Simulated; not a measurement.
# Angle-resolved view of bilayer NbS2Br2, part 3 of 4

Aim: the bands that angle-resolved photoemission would see on bilayer NbS2Br2, and the vacuum level.

DFT, LDA, plane-wave PAW, default files, scalar-relativistic (the session's first sound run).

So far, gap on the k-mesh (eV): step 2 (the crystal that the slab is cut from) 1.34.

## 4. Bands by layer (continued)

Sums over each group's atoms; left-over states aren't shared out by site. Site centres, by row:

```tsv
group	element	shell	occupied states	centre of occupied part (eV)	centre up to the window's top (eV)
layer 1	S	3s	1.758	-12.2	-10.89
layer 1	S	3p	4.062	-4.392	-2.288
layer 2	Br	4s	3.734	-14.39	-13.73
layer 2	Br	4p	10.53	-2.979	-2.421
layer 3	S	3s	1.762	-12.08	-10.83
layer 3	S	3p	4.055	-4.369	-2.28
middle	S	3s	3.516	-12.22	-10.91
middle	S	3p	8.164	-4.552	-2.43
other layers	Nb	5s	2.314	-10.62	-7.956
other layers	Nb	4d	16.42	-4.031	-0.1997
other layers	S	3s	7.047	-12.12	-10.86
other layers	S	3p	16.24	-4.379	-2.287
other layers	Br	4s	11.19	-14.4	-13.74
other layers	Br	4p	31.5	-3.053	-2.479
```

The spectra weight each projected shell by its atomic cross section (Dirac–Hartree–Slater) and angular factor, for unpolarised light with the analyser at 54.7° from the beam. Broadening, on top of any smearing of the DOS itself: a Gaussian of 0.3 eV and a Lorentzian of 0.2 eV plus 0 times the binding energy (full widths), Fermi edge at 77 K. Each atom is damped by exp[−depth/(λ cos θ)], θ = 75° from the normal, λ from the universal curve. Curves are cut 10 eV under the photon energy, above any shell that the free atom's threshold puts out of reach, or at the lower edge of the window: 10 eV at 21.2 eV, 18.1 eV at 40.8 eV, 18.1 eV at 1486.7 eV, 18.1 eV at 5414.7 eV and 18.1 eV at 5950 eV. A star in tables and legends marks shells that hold the states left over by the projection (1.0 % of the filled ones), a stand-in for orbitals that the files don't project on. Dipole terms alone, which is rough above 3 keV; no background, satellites or final-state effects.

How the area divides among the shells (%):

```tsv
shell	21.2 eV	40.8 eV	1486.7 eV	5414.7 eV	5950 eV
S 3s	0.0	14.7	16.4	16.9	16.9
S 3p	16.4	22.1	9.8	3.2	2.9
Br 4s	0.0	4.4	21.8	38.8	40.4
Br 4p	65.5	41.2	42.5	36.9	35.9
Nb 4d	18.1	17.4	9.0	3.2	2.9
```

Regions along c: top from 15.4 to 21.8 Å, middle from 10.5 to 15.3 Å.

The largest force component on a free atom is 0.091 eV/Å. The relaxation held a dispersion term that this run leaves out, so the two needn't agree; the term doesn't enter the levels.

## 5. With PBEsol

This step: DFT, PBEsol, plane-wave PAW, default files, scalar-relativistic.

The run is repeated with PBEsol on the same cell, to see how much the levels hang on the functional.

Input file input.yaml:

```yaml
crystal:
  lattice:
    - [6.6243185221, 1.0e-10, 0.0]
    - [-3.271995555, 5.7598299429, 0.0]
    - [0.0, 0.0, 25.8150256442]
  atoms:
    - { symbol: S, position: [0.3159605163, 0.3159605163, 0.6902645785] }
    - { symbol: Br, position: [0.1849010291, 0.7785265763, 0.6702808682] }
    - { symbol: Br, position: [0.7785265763, 0.1849010291, 0.6702808682] }
    - { symbol: S, position: [0.5662955483, 0.5662955483, 0.6465234985] }
    - { symbol: Nb, position: [0.4217229987, 0.1696647815, 0.6133027879] }
    - { symbol: Nb, position: [0.1696647815, 0.4217229987, 0.6133027879] }
    - { symbol: S, position: [0.0254655816, 0.0254655816, 0.5790627168] }
    - { symbol: Br, position: [0.4072630861, 0.8161789873, 0.5572966476] }
    - { symbol: Br, position: [0.8161789873, 0.4072630861, 0.5572966476] }
    - { symbol: S, position: [0.2775752607, 0.2775752607, 0.5360739779] }
    - { symbol: S, position: [0.6463275316, 0.6463275316, 0.4639260221] }
    - { symbol: Br, position: [0.5166397062, 0.107723805, 0.4427033524] }
    - { symbol: Br, position: [0.107723805, 0.5166397062, 0.4427033524] }
    - { symbol: S, position: [0.8984372107, 0.8984372107, 0.4209372832] }
    - { symbol: Nb, position: [0.7542380108, 0.5021797936, 0.3866972121] }
    - { symbol: Nb, position: [0.5021797936, 0.7542380108, 0.3866972121] }
    - { symbol: S, position: [0.357607244, 0.357607244, 0.3534765015] }
    - { symbol: Br, position: [0.7390017632, 0.145376216, 0.3297191318] }
    - { symbol: Br, position: [0.145376216, 0.7390017632, 0.3297191318] }
    - { symbol: S, position: [0.607942276, 0.607942276, 0.3097354215] }
kpoints:
  mp_grid: { grid: [6, 6, 1] }
scf:
  occupations: { method: fermi_dirac, width: 0.02 }
  n_extra_bands: 26
hamiltonian:
  xc: pbesol
  pseudopotentials: { kind: paw }
output:
  forces: true
  write_potential: true
  volumetric_format: []
  eigenstates:
    kpoints:
      - [0.5, 0.0, 0.0]
      - [0.45, 0.0, 0.0]
      - [0.4, 0.0, 0.0]
      - [0.35, 0.0, 0.0]
      - [0.3, 0.0, 0.0]
      - [0.25, 0.0, 0.0]
      # [... 28 more points ...]
      - [0.0625, 0.0625, 0.0]
      - [0.03125, 0.03125, 0.0]
    e_range: [-8.0, 6.0]
    unfold:
      supercell_matrix: [[1, 0, 0], [0, 1, 0], [0, 0, 1]]
      layers:
        axis: 3
        edges: [0.154787, 0.403817, 0.405917, 0.594083, 0.596182, 0.845211]
```

Started as:

```bash
$ dft run input.yaml --threads 4 --pin off --max-ram 14336MiB --backend cpu --events-out ev --progress --plain --runs-dir out
```

Numbers of over 12 decimals in the logs are rounded to 6 here.

The log of the run:

```text
[...]
Crystal: 20 atoms, lattice volume = 984.971 Å³
Basis set: ecut = 420 eV, 19175 PW (Γ), exchange–correlation on 90×90×360 points (8 copies of the dense FFT grid, shifted against one another)
Bands: 104, of which v1, the nominal top of the filled ones, is band 78 counted from 1 (77 counted from 0)
Symmetry: 4 space group operations
[...]
k-points: 13 of 36
[...]
SCF iter   1: F=—  HF=-46970.496888 eV  |F-HF|=—  |Δ(HF+E_count)|=         —  Δρ=3.96e-3  dr2=1.52e-1  ethr=1.77e-3  ⟨swp⟩=7.6  Hψ=6711  notcnv=0  defer=44
[...]
SCF iter   9: F=-46970.486108 eV  HF=-46970.486108 eV  |F-HF|=2.85e-8  |Δ(HF+E_count)|=   2.91e-7  Δρ=1.32e-6  dr2=2.05e-8  ethr=6.41e-11  ⟨swp⟩=21.8  Hψ=13845  notcnv=0
SCF 1 converged in 9 iterations: F = -46970.486108 eV  dr2 = 2.05e-8
[...]
SCF converged after 9 iterations
Free energy (F): -46970.486108 eV
[...]
Internal energy: -46970.486108 eV  (E = F + TS)
E sigma→0 (E₀):  -46970.486108 eV
Fermi energy:    0.991169 eV
[...]
--- Forces (eV/Å), atoms counted from 1 ---
  atom   1  S     -0.02151334    -0.03696337     0.34383636
  atom   2  Br    -0.03247806    -0.01429001     0.25718036
  atom   3  Br     0.00361698    -0.03529796     0.25718036
  atom   4  S      0.07437092     0.12778120     0.11696883
  atom   5  Nb     0.01739887    -0.01480173     0.08845659
  atom   6  Nb    -0.02146402     0.00781716     0.08845659
  atom   7  S     -0.06768443    -0.11629274     0.00446845
  atom   8  Br     0.01805660     0.00919832    -0.04338730
  atom   9  Br    -0.00092090     0.02024356    -0.04338730
  atom  10  S      0.01437643     0.02470103    -0.11254175
  atom  11  S     -0.01437643    -0.02470103     0.11254175
  atom  12  Br    -0.01805660    -0.00919832     0.04338730
  atom  13  Br     0.00092090    -0.02024356     0.04338730
  atom  14  S      0.06768443     0.11629274    -0.00446845
  atom  15  Nb     0.02146402    -0.00781716    -0.08845659
  atom  16  Nb    -0.01739887     0.01480173    -0.08845659
  atom  17  S     -0.07437092    -0.12778120    -0.11696883
  atom  18  Br     0.03247806     0.01429001    -0.25718036
  atom  19  Br    -0.00361698     0.03529796    -0.25718036
  atom  20  S      0.02151334     0.03696337    -0.34383636
  max |Σ_I F_I| component: 2.78e-17 eV/Å
--- Band table (eV; the first three rows and the last of 13) ---
  k-point 0: bands = [... 74 lower, -0.9116, -0.8334, 0.0293, 0.1299, 1.9422, 2.1226, 2.2959, 2.3268, ... 22 higher]
  k-point 1: bands = [... 74 lower, -0.7283, -0.6853, 0.0445, 0.1596, 1.8898, 2.0412, 2.2289, 2.3448, ... 22 higher]
  k-point 2: bands = [... 74 lower, -0.6998, -0.6704, 0.0984, 0.2309, 1.8182, 2.0296, 2.2155, 2.2811, ... 22 higher]
  k-point 12: bands = [... 74 lower, -0.8124, -0.7035, 0.0861, 0.3499, 1.6030, 1.7195, 2.2145, 2.3484, ... 22 higher]
```

The job ended after 90 s (4 threads of Arm Neoverse V2, shared host; peak memory 3.2 GiB).

This step gave:

* free energy: -46970.4861 eV
* Fermi energy: 0.9912 eV
* gap on the k-mesh: 1.253 eV
* ionisation potential, upper face: 5.412 eV
* upper vacuum level less the lowest empty level (Kohn–Sham affinity): 4.159 eV
* ionisation potential, lower face: 5.412 eV

A(k,E), total over k along the path and E. Zero: valence-band maximum.

Values in eV⁻¹, 12 rows by 16 columns, each cell a mean:
```
 3.4  3.2  3.2  3.1  3.0  3.4  3.9  4.4  4.6  4.5  3.9  3.0  2.6  2.6  2.9  3.0
 8.1  9.1 10.3 11.0 10.9 10.3  8.6  7.1  6.4  6.6  7.6  8.2  8.9 10.2 11.2 11.0
 8.2  7.4  6.7  6.7  6.9  6.9  7.3  8.0  8.5  8.3  7.9  8.3  7.9  6.9  6.4  6.8
 1.6  1.8  1.8  1.5  1.3  1.7  2.2  2.4  2.4  2.4  2.3  1.8  1.9  1.8  1.5  1.3
 1.9  1.8  1.7  1.6  1.5  1.7  1.9  1.9  1.8  1.8  1.8  1.8  1.7  1.5  1.5  1.5
 3.7  4.0  4.2  4.1  3.8  3.6  3.4  3.2  3.1  3.2  3.4  3.6  4.0  4.4  4.4  3.9
 8.4  8.6  9.4 10.6 11.2 11.1 10.9 10.5 10.1 10.0  9.3  8.0  7.8  8.3  9.7 11.0
 8.4  8.1  7.8  7.5  7.4  6.9  6.7  7.2  7.5  7.5  8.5 10.1  9.4  8.7  8.0  7.5
10.1  9.5  7.7  6.4  6.2  6.7  7.1  7.7  8.4  8.4  8.2  8.4  9.4  8.8  6.8  6.2
 6.2  6.8  8.1  9.0  9.3  9.2  9.2  9.0  8.6  8.5  8.0  7.1  6.4  7.0  8.5  9.2
 6.7  6.4  5.9  5.1  4.8  5.2  5.4  5.6  5.7  5.8  6.0  6.3  6.7  6.5  5.6  4.9
 1.2  1.4  1.8  2.2  2.4  2.1  1.9  1.6  1.4  1.4  1.4  1.3  1.3  1.5  2.1  2.4
```
Columns: k along the path (Å⁻¹) from 0 to 2.04 (not evenly spaced); rows upwards: E (eV) from -7.06 to 4.50.

Peaks of A(k,E) at the labelled points: for each region the eleven nearest the zero at most, each over 6 % of that point's highest, and the highest may be left out; weight and spread sum the levels within three half widths or 0.3 eV, so near peaks share levels. Peaks of the spectral function, the first 40 of 132 rows:

```tsv
point	weight on	E (eV)	A (1/eV)	weight near the peak	rms spread of levels (eV)
S	total	-2.52	10.3	4	0.102
S	total	-2.2	10.5	6	0.163
S	total	-1.92	11.23	6	0.146
S	total	-1.58	8.891	4	0.18
S	total	-1.18	8.918	4	0.097
S	total	-0.18	4.901	2	0.065
S	total	-0.12	4.877	2	0.065
S	total	1.66	7.668	5	0.138
S	total	1.92	11.16	5	0.161
S	total	2.36	9.841	5	0.134
S	total	2.82	10.94	6	0.179
S	top	-2.52	2.939	1.15	0.103
S	top	-2.36	2.623	1.786	0.169
S	top	-2.2	3.246	1.862	0.164
S	top	-1.92	3.245	1.746	0.143
S	top	-1.58	2.599	1.063	0.169
S	top	-1.16	2.513	1.086	0.094
S	top	-0.18	1.672	0.689	0.065
S	top	-0.12	1.658	0.689	0.065
S	top	1.68	2.205	1.578	0.129
S	top	1.92	3.878	1.778	0.162
S	top	2.36	3.549	1.773	0.129
S	middle	-2.52	4.338	1.671	0.099
S	middle	-2.2	3.931	2.232	0.161
S	middle	-1.9	4.689	2.462	0.148
S	middle	-1.58	3.608	1.838	0.193
S	middle	-1.18	3.828	1.782	0.1
S	middle	-0.18	1.478	0.589	0.065
S	middle	-0.12	1.481	0.589	0.065
S	middle	1.64	3.178	1.739	0.144
S	middle	1.92	3.175	1.338	0.155
S	middle	2.38	2.578	1.371	0.14
S	middle	2.56	2.528	1.739	0.199
Γ	total	-2.84	11.38	5	0.107
Γ	total	-2.1	12.52	7	0.15
Γ	total	-1.8	11.96	7	0.181
Γ	total	-1.28	13.7	6	0.106
Γ	total	-0.28	5.525	2	0.05
Γ	total	1.62	4.967	2	0.09
Γ	total	1.96	8.605	4	0.144
```

The planar mean, electrostatic potential oscillates, so the rows of the table below give means over windows of 1 Å about each position, cut where the curve ends. Its maxima inside the range that stand out by 2 % of the span (Å: eV): 9.2: -5.41, 10.8: -5.65, 12.9: 3.63, 15.1: -5.65, 16.6: -5.41. Its minima: 8.6: -7.97, 10.0: -7.91, 11.3: -8.13, 14.5: -8.13, 15.8: -7.91, 17.2: -7.97.

From the valence-band maximum. The planar mean, electrostatic potential by z; means over each step:

z (Å), planar mean, electrostatic potential (eV) and a bar from the least value:
```
        0       5.41 ##############################
        1       5.41 ##############################
        2       5.41 ##############################
        3       5.41 ##############################
        4       5.41 ##############################
        5       5.41 ##############################
        6       5.37 ##############################
        7       4.30 ###########################
        8      -3.26 ##########
        9      -6.57 ##
       10      -7.36 
       11      -6.85 #
       12      -2.87 ###########
       13       2.76 ########################
       14      -4.62 ######
       15      -6.62 ##
       16      -7.22 
       17      -6.85 #
       18      -1.40 ##############
       19       4.79 #############################
       20       5.39 ##############################
       21       5.41 ##############################
       22       5.41 ##############################
       23       5.41 ##############################
       24       5.41 ##############################
       25       5.41 ##############################
```

Levels are drawn here with a half width of 0.1 eV, so heights of A(k,E) don't compare between steps with other widths.

Side by side:

```tsv
quantity	this run	base run	difference
ionisation potential, upper face (eV)	5.4123	5.6058	-0.194
upper vacuum level less the lowest empty level (Kohn–Sham affinity) (eV)	4.1593	4.3842	-0.225
gap on the k-mesh (eV)	1.2530	1.2217	0.0314
```

One result that differs is the upper vacuum level less the lowest empty level (Kohn–Sham affinity), 4.16 eV against 4.38 eV.

(Part 3 of 4 ends here.)

[Logs are printed without paths, hosts, clocks, repeated set-up lines and the standing remarks that a program may print on its own settings, such as how far it seeks lower states.]

[Hosts, paths, dates, database ids (printed as entryN), source tags and the programs' standing remarks are cut or masked in the printed files.]

[Maps of the electrostatic potential energy from the program leave out the sawtooth potential of an applied field or a dipole correction, so their vacuum need not be flat; work functions include it.]
